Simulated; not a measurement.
# AlN (F-43m): Co_Al, q = 0, part 2 of 2

Wanted: the geometry of Co_Al at charge 0 in AlN (F-43m), and the states that it brings. We take a cell of 54 host atoms with 1 Al taken out and 1 Co put in.

Plane-wave PAW DFT, r2SCAN; relaxation and single points of a defect supercell.

So far: Set-up; Geometry, r2SCAN.

## Step 3: Levels and charges at this geometry

Level of this step: plane-wave PAW DFT, r2SCAN; single point of a neutral defect supercell on the structure relaxed with r2SCAN; PAW set soft_1.

The relaxed structure is kept and the sampling changed to a 2×2×2 shifted mesh. This run also reports how far each state near the gap is spread, and the spin density at the nuclei.

The sampling is now a 2×2×2 shifted mesh.

File q0_M4.point/input.yaml:

```yaml
crystal:
  checkpoint: "../q0_M4.relax.run"
  host: checkpoint
basis:
  ecutwfc: 500
  xc_grid: 2
hamiltonian:
  xc: r2scan
  pseudopotentials: { kind: paw, paw: { folder: soft_1 } }
kpoints:
  mp_grid: { grid: [2, 2, 2], shift: [0.5, 0.5, 0.5] }
magnetization:
  spin_polarized: true
  initial_magnetization: 4
  spin_locking: { lock_magnetization: hard }
scf:
  occupations: { method: fermi_dirac, width: 0.01 }
  max_iter: 100
output:
  forces: true
  eigenvalues: true
  charged_corrections:
    epsilon: 4.64
    static_epsilon: 8.51
    defect_position: [0.333333, 0.666667, 0.666667]
  eigenstates: { localisation: true }
  populations: true
  efg: {}
  band_densities: [{ bands: [v1, v1] }, { bands: [c1, c1] }]
  write_density: true
  write_potential: true
  volumetric_format: npy
checkpoint:
  read: "../q0_M4.relax.run"
  write: "../q0_M4.point.run"
  compress: false
  write_wavefunctions: false
  write_every: 100000
```

Command:

```sh
> dft run input.yaml --threads 4 --pin off --max-ram 7536MiB --backend cpu --events-out ev --progress --plain --runs-dir out
```

Numbers of over 12 decimals in the logs are rounded to 6 here.

Log:

```text
[...]
crystal.checkpoint: the structure is that of <dir>, a `relax` run, at its step 6: its result, under r2scan at a charge of 0 e; 54 atoms read, 1 with a starting moment; crystal.structure_sha256 for this input is
[...]
Crystal: 54 atoms, lattice volume = 563.102 Å³
Basis set: ecut = 500 eV, 14331 PW (Γ), exchange–correlation on 144×144×144 points (8 copies of the dense FFT grid, shifted against one another)
Bands: 171, of which v1, the nominal top of the filled ones, is band 115 counted from 1 (114 counted from 0)
Symmetry: 1 space group operations
[...]
k-points: 4 of 8 (time reversal used)
[...]
Stability of the state it starts from, as read at its close in the collinear treatment: not read, because the mixer in use, unlike msr1, does not test its closes by its own steps (another_mixer); its run was given moments
Starting moments: Σ|m| = 4 μB on 1 of 54 sites; this step starts from the density that it was given
[...]
SCF iter  11: F=-29654.291509 eV  HF=-29654.291509 eV  |F-HF|=1.04e-8  |Δ(HF+E_count)|=   7.99e-8  Δρ=2.18e-6 (↑1.51e-6 ↓2.18e-6)  dr2=4.67e-8  dr2_τ=2.67e-10  dr2_m=1.42e-9  M=4.000 μB ∫|m|=4.047 μB  ethr=4.35e-11  ⟨swp⟩=6.8  Hψ=6010  notcnv=0
SCF 1 converged in 11 iterations: F = -29654.291509 eV  dr2 = 4.67e-8
[...]
this state was not tested for a lower state beside it, because the mixer in use, unlike msr1, does not test its closes by its own steps (another_mixer; see scf.mixing.algorithm and scf.lower_state_search)
SCF converged after 11 iterations
Magnetization: 4.0000 μB (117.0000 up, 113.0000 down)
Absolute magnetization: 4.0474 μB (∫|ρ↑−ρ↓|, with the PAW one-centre terms)
[...]
Per-site moments (μB) at R_I (Å): [(4.5328807628244436e-5, 0.779743), (-0.000106218, 0.779684), (4.209938633449594e-5, 0.779681), [... 51 left out ...]
Free energy (F): -29654.291509 eV
[...]
Internal energy: -29654.291509 eV  (E = F + TS)
E sigma→0 (E₀):  -29654.291509 eV
Fermi energy:    8.240780 (↑ 9.410373, ↓ 8.240780) eV
[...]
--- Forces (eV/Å), atoms counted from 1 ---
  atom   1  Al     0.04594731     0.03562778     0.04002399
  atom   2  N     -0.04595365    -0.04282671    -0.04319686
  [... 10 atoms left out ...]
  atom  13  Al     0.04709048     0.00437179     0.01917394
  [... 4 atoms left out ...]
  atom  18  N     -0.08414165     0.00900794     0.04837892
  [... 4 atoms left out ...]
  atom  23  Al     0.04898401     0.00552015     0.05125407
  [... 6 atoms left out ...]
  atom  30  N      0.01649965    -0.11013041     0.01394555
  atom  31  Al     0.05140146     0.06257470     0.00655874
  [... 2 atoms left out ...]
  atom  34  N      0.05689119     0.01334186    -0.09015832
  atom  35  Co     0.00910747     0.02378651     0.02518901
  atom  36  N     -0.06778789    -0.07281036    -0.06901451
  [... 14 atoms left out ...]
  atom  51  Al     0.01809755     0.00722345     0.04967660
  [... 1 atom left out ...]
  atom  53  Al     0.00598859     0.06221674     0.05288759
  [... 1 atom left out ...]
  max |Σ_I F_I| component: 8.43e-3 eV/Å
--- PAW observables at the nuclei: V_zz in 10²¹ V/m², potentials from the cell's mean, atoms counted from 1 ---
  [... 24 lines on atoms farther from the defect left out ...]
  atom  13  Al V_zz =    +0.294947   η = 0.6448   by run symmetry: allowed
            electrostatic potential = -1230.927059 V   contact ρ = 10108.224910 e/Å³   contact ρ_s (e/Å³): all electrons +0.104174, valence +0.097943
  [... 8 lines on atoms farther from the defect left out ...]
  atom  18  N  V_zz =    +1.321955   η = 0.6938   by run symmetry: allowed
[...]
atom  23  Al V_zz =    +0.330542   η = 0.0266   by run symmetry: allowed
[...]
atom  30  N  V_zz =    +1.328836   η = 0.7230   by run symmetry: allowed
[...]
atom  31  Al V_zz =    -0.243480   η = 0.9714   by run symmetry: allowed
[...]
atom  34  N  V_zz =    +1.334213   η = 0.6888   by run symmetry: allowed
[...]
atom  35  Co V_zz =   +19.063540   η = 0.0139   by run symmetry: allowed
[...]
atom  36  N  V_zz =    +1.382503   η = 0.6759   by run symmetry: allowed
[...]
atom  51  Al V_zz =    +0.285729   η = 0.6737   by run symmetry: allowed
[...]
atom  53  Al V_zz =    -0.244371   η = 0.9790   by run symmetry: allowed
[...]
--- Band table (eV; the first three rows and the last of 8) ---
[...]
[... further k-points left out ...]
--- Löwdin populations: 54 sites ---
  site symbol       q [e]    m [muB]
     0     Al      1.8887    -0.0002
     1      N      6.0467    -0.0001
  [... 10 atoms left out ...]
    12     Al      1.9055     0.0040
  [... 4 atoms left out ...]
    17      N      6.0480     0.2572
  [... 4 atoms left out ...]
    22     Al      1.9050     0.0040
  [... 6 atoms left out ...]
    29      N      6.0474     0.2595
    30     Al      1.9062     0.0013
  [... 2 atoms left out ...]
    33      N      6.0482     0.2564
    34     Co     15.5667     2.7705
    35      N      6.0500     0.2529
  [... 14 atoms left out ...]
    50     Al      1.9054     0.0040
  [... 1 atom left out ...]
    52     Al      1.9062     0.0013
  [... 1 atom left out ...]
  spilling = 0.007828 (of n_electrons = 230.000000)
--- Band densities, each state counted as filled ---
  window                                       electrons  max residual (eV)  cut levels
  bands: [v1, v1]                    1.000000 + 1.000000             3.9e-4           0
  bands: [c1, c1]                    1.000000 + 1.000000             4.2e-4           0
```

Run time: 2.2 min. Hardware: 4 threads of Arm Neoverse V1, shared host; peak memory 3.1 GiB.

Under r2SCAN at a 2×2×2 shifted mesh the largest force component on this structure is 0.11 eV/Å, so it isn't at rest in these settings.

From eigenstates.tsv, first k-point; energies on the run's zero. The participation number counts the atoms that a state is spread over, of 54; bands count from 0.

```csv
spin,band,energy (eV),occupation,participation,largest share on,share
down,107,6.480,1.00,31.0,N22,0.05
down,108,6.522,1.00,33.3,N54,0.05
down,109,6.531,1.00,32.8,N24,0.06
down,110,6.733,1.00,29.5,N2,0.05
down,111,6.739,1.00,30.1,N44,0.05
down,112,7.792,1.00,2.1,Co35,0.68
down,113,8.634,0.00,1.6,Co35,0.78
down,114,9.406,0.00,2.7,Co35,0.59
down,115,9.499,0.00,2.8,Co35,0.57
down,116,10.256,0.00,2.4,Co35,0.64
down,117,12.067,0.00,48.5,Al37,0.03
up,111,6.693,1.00,29.7,N2,0.06
up,112,6.696,1.00,26.1,N44,0.07
up,113,6.723,1.00,15.4,Co35,0.18
up,114,7.267,1.00,5.7,N36,0.29
up,115,7.513,1.00,6.5,Co35,0.23
up,116,7.531,1.00,6.5,N30,0.25
up,117,12.005,0.00,49.9,Al9,0.03
up,118,12.048,0.00,49.5,Al11,0.03
up,119,12.059,0.00,49.3,Al15,0.03
up,120,12.148,0.00,53.5,N10,0.02
up,121,12.839,0.00,49.1,Al15,0.03
```

Under r2SCAN at the first k-point of a 2×2×2 shifted mesh, the highest filled state is spin down, spread over 2 of 54 atoms, and the lowest empty one, 0.84 eV above it, is spin down, spread over 2 of 54 atoms.

Valence electrons by atom (Löwdin), nearest atoms first, with the excess over far atoms of the same element, which can also hold differences between inequivalent host sites (the log counts sites from 0):

```
atom  distance from the centre (Å)  electrons  excess
Co35                          0.01     15.567       -
 N36                          1.94      6.050   0.002
 N30                          1.94      6.047   0.000
 N18                          1.95      6.048   0.000
 N34                          1.95      6.048   0.000
Al23                          3.09      1.905   0.016
Al13                          3.09      1.905   0.016
Al31                          3.09      1.906   0.017
```

The largest moments in the atoms' spheres: Co35 2.64, N30 0.17, N18 0.17, N34 0.17, N36 0.16, N50 0.02 μB.

Contact couplings A = (2/3) μ0 ge μB gN μN ρs / (2S h), for each element's most abundant magnetic isotope:

| atom | isotope | distance from the centre (Å) | contact spin density (e/Å³) | A (MHz) |
| --- | --- | --- | --- | --- |
| Co35 | 59Co | 0.01 | -1.99 | -78.1 |
| N36 | 14N | 1.94 | 0.531 | 6.4 |
| N30 | 14N | 1.94 | 0.523 | 6.3 |
| N34 | 14N | 1.95 | 0.522 | 6.2 |
| N18 | 14N | 1.95 | 0.521 | 6.2 |
| Al29 | 27Al | 3.09 | 0.106 | 4.6 |
| Al13 | 27Al | 3.09 | 0.104 | 4.5 |
| Al51 | 27Al | 3.09 | 0.104 | 4.5 |
| Al23 | 27Al | 3.09 | 0.102 | 4.4 |
| Al17 | 27Al | 3.10 | 0.0351 | 1.5 |

Spin density in the ac plane at fractional y = 0.667, through the centre, with atoms of Al and Co within 0.45 Å of it.

Values in e/Å³, 13 rows by 16 columns, each cell a mean:
```
0.0 0.0 0.0 0.0 0.0 0.0 0.0 0.0 0.0 0.0 0.0 0.0 0.0 0.0 0.0 0.0
0.0 0.0 0.0 0.0 0.0 0.0 0.0 0.0 0.0 0.0 0.0 0.0 0.0 0.0 0.0 0.0
0.0 0.0 0.0 0.0 0.1 0.0 0.0 0.0 0.0 0.0 0.0 0.0 0.0 0.0 0.0 0.0
0.0 0.0 0.0 0.0 1.0 2.1 0.3 0.0 0.0 0.0 0.0 0.0 0.0 0.0 0.0 0.0
0.0 0.0 0.0 0.0 0.8 4.8 1.4 0.1 0.0 0.0 0.0 0.0 0.0 0.0 0.0 0.0
0.0 0.0 0.0 0.0 0.0 0.2 0.2 0.1 0.0 0.0 0.0 0.0 0.0 0.0 0.0 0.0
0.0 0.0 0.0 0.0 0.0 0.0 0.0 0.0 0.0 0.0 0.0 0.0 0.0 0.0 0.0 0.0
0.0 0.0 0.0 0.0 0.0 0.0 0.0 0.0 0.0 0.0 0.0 0.0 0.0 0.0 0.0 0.0
0.0 0.0 0.0 0.0 0.0 0.0 0.0 0.0 0.0 0.0 0.0 0.0 0.0 0.0 0.0 0.0
0.0 0.0 0.0 0.0 0.0 0.0 0.0 0.0 0.0 0.0 0.0 0.0 0.0 0.0 0.0 0.0
0.0 0.0 0.0 0.0 0.0 0.0 0.0 0.0 0.0 0.0 0.0 0.0 0.0 0.0 0.0 0.0
0.0 0.0 0.0 0.0 0.0 0.0 0.0 0.0 0.0 0.0 0.0 0.0 0.0 0.0 0.0 0.0
0.0 0.0 0.0 0.0 0.0 0.0 0.0 0.0 0.0 0.0 0.0 0.0 0.0 0.0 0.0 0.0
```
Columns run along a (9.3 Å), rows up along c (9.3 Å). Atoms in or near the plane, at fractional coordinates: Al at (0.00, 0.00), Al at (0.00, 0.33), Al at (0.00, 0.67), Al at (0.33, 0.00), Al at (0.33, 0.33), Co at (0.33, 0.67), Al at (0.67, 0.00), Al at (0.67, 0.33), Al at (0.67, 0.67).

Electrostatic potential energy in the ac plane at fractional y = 0.667, through the centre, with atoms of Al and Co within 0.45 Å of it. With pseudopotentials it is smooth inside the atoms' cores, unlike the true potential.

Ten even steps from '_' (-10 eV) to '@' (17 eV), each cell a mean:
```
%%**..==####==..**%%--..++##**--::##%%::::**##++::==
::::..==**##**==..::....++####**--..::..::**####++::
==----++**####**++==--==**######**++----++**######**
****++**##########**++++**##########**++**##########
**++--==****++++****==..==****++++****--::++**++++++
--++--::++++..__..--++::::++==....::====..--++--....
--::==++**++________::++++++==..====::--++++++::::++
@@==::**##**..________--**##++..**@@**::++****--::%%
%%++..==####==________..**##**--::##%%::::**##++::==
::::..==**##**==______..++####**--::::..::**##**++::
==----++**######++----==**######**++----==**######**
**++++**############****############**++**##########
**++::--****++++****++--++****++++****--::++**++++++
--++--..==++::..::==++::--++==....::====..--++--....
--::==++++++..--++::--++++++--..====::--++++++::::++
@@==::**##**::==@@%%::==****++..##@@**::++****--::%%
%%++..==****==::**@@--::++##**----####::--**##++::==
::::..==**##**==::::....++####**--::::..::**##**++::
==----++**####**++----==**######**++----++**######**
****++**##########**++++**##########**++**##########
**++::--****++++++**==::==****++++****--::++**++++++
--++--..==++::....--==::::++==....::====..--++--....
--::==++++++..--++::--++++++--..====::==++++++::::++
@@==::**##**::==@@%%::--**##++..##@@**::++##**--::%%
```
Columns run along a (9.3 Å; values clipped at the 3rd and 97th percentile), rows up along c (9.3 Å). Atoms in or near the plane, at fractional coordinates: Al at (0.00, 0.00), Al at (0.00, 0.33), Al at (0.00, 0.67), Al at (0.33, 0.00), Al at (0.33, 0.33), Co at (0.33, 0.67), Al at (0.67, 0.00), Al at (0.67, 0.33), Al at (0.67, 0.67).

Valence density in the ac plane at fractional y = 0.667, through the centre, with atoms of Al and Co within 0.45 Å of it. It is the smooth field of the valence electrons, not physical close to the nuclei.

Ten steps, logarithmic in the rise over the least value, from '0' (0 e/Å³) to '9' (33 e/Å³), each cell a mean:
```
00000000000000000000000000
00000000000000000000000000
11100000011100000111100000
12211000012211000122210000
12321101112322100123321000
12332123322332100012332100
01222236762222100011222100
00111137995211100000111100
00000015896310000000000000
00000001455200000000000000
11110000122100000111100000
12221000012210000122210000
12332100012221000123321000
12332110012332100012332100
01222110001222100011222100
00111110000111100000111100
00000000000000000000000000
00000000000000000000000000
11110000011100000111100000
12221000112210000122210000
12332100012321000123321000
12332110012332100012332100
01222210001222100011222100
00111110000111100000111100
```
Columns run along a (9.3 Å), rows up along c (9.3 Å). Atoms in or near the plane, at fractional coordinates: Al at (0.00, 0.00), Al at (0.00, 0.33), Al at (0.00, 0.67), Al at (0.33, 0.00), Al at (0.33, 0.33), Co at (0.33, 0.67), Al at (0.67, 0.00), Al at (0.67, 0.33), Al at (0.67, 0.67).

From the caveats of place-levels on the r2SCAN run of this state at a 2×2×2 shifted mesh, each cut to its opening words:

- charge 0 (4 μB): flagged: stability check not made

## Step 4: What came out

```json
{
  "charge": "0",
  "total moment": "4.00 μB, locked in the input",
  "energy gained in the first finished relaxation of this state as set up": "1.62 eV, from the randomly displaced start",
  "largest displacement from the ideal sites": "0.06 Å",
  "neighbours of Co35": "N 1.94, N 1.94, N 1.95, N 1.95, Al 3.09, Al 3.09, Al 3.09, Al 3.09, Al 3.10, Al 3.10, Al 3.10, Al 3.10, Al 3.10, Al 3.10 Å",
  "move of Co35 off its site": "0.01 Å",
  "highest filled state at the first k-point": "spin down, spread over 2 of 54 atoms",
  "lowest empty state at the first k-point": "0.84 eV above it, spin down, spread over 2 of 54 atoms",
  "largest moment in an atom's sphere": "2.64 μB on Co35",
  "largest contact hyperfine coupling": "-78 MHz (59Co, Co35)"
}
```

What this shows: At charge 0 the cell relaxes by 1.62 eV from its start (a figure that depends in part on that start) in its first finished relaxation; after the last one (r2SCAN) atoms stand up to 0.06 Å from the ideal sites; at the first k-point the highest filled state is spread over 2 of 54 atoms and the lowest empty one lies 0.84 eV above it. place-levels (r2SCAN) holds charge 0 at 4 μB (lowest), 2 μB (0.45 eV over the lowest) and 0 μB (1.55 eV over the lowest), and puts (+1/0) at 0.74 eV and (0/−1) at 2.08 eV above the valence top, with a gap of 3.92 eV. The energy fell by 1.618 eV from the randomly displaced start; against the sites as typed, N30 ends farthest off, by 0.06 Å, once the mean shift is taken out. Keep in mind: r2SCAN makes the gap too small and tends to spread out bound carriers; force components of up to 0.11 eV/Å remain in a run at the final settings.

[Logs are printed without paths, hosts, clocks, repeated set-up lines and the standing remarks that a program may print on its own settings, such as how far it seeks lower states.]

[Hosts, paths, dates, database ids (printed as entryN), source tags and the programs' standing remarks are cut or masked in the printed files.]

[A defect's name tells the site on which it was built; relaxed atoms can leave that site.]

[For some hosts the program warned that the k-mesh of the response run may be too coarse for force constants and the static dielectric constant; such warnings are not shown here.]
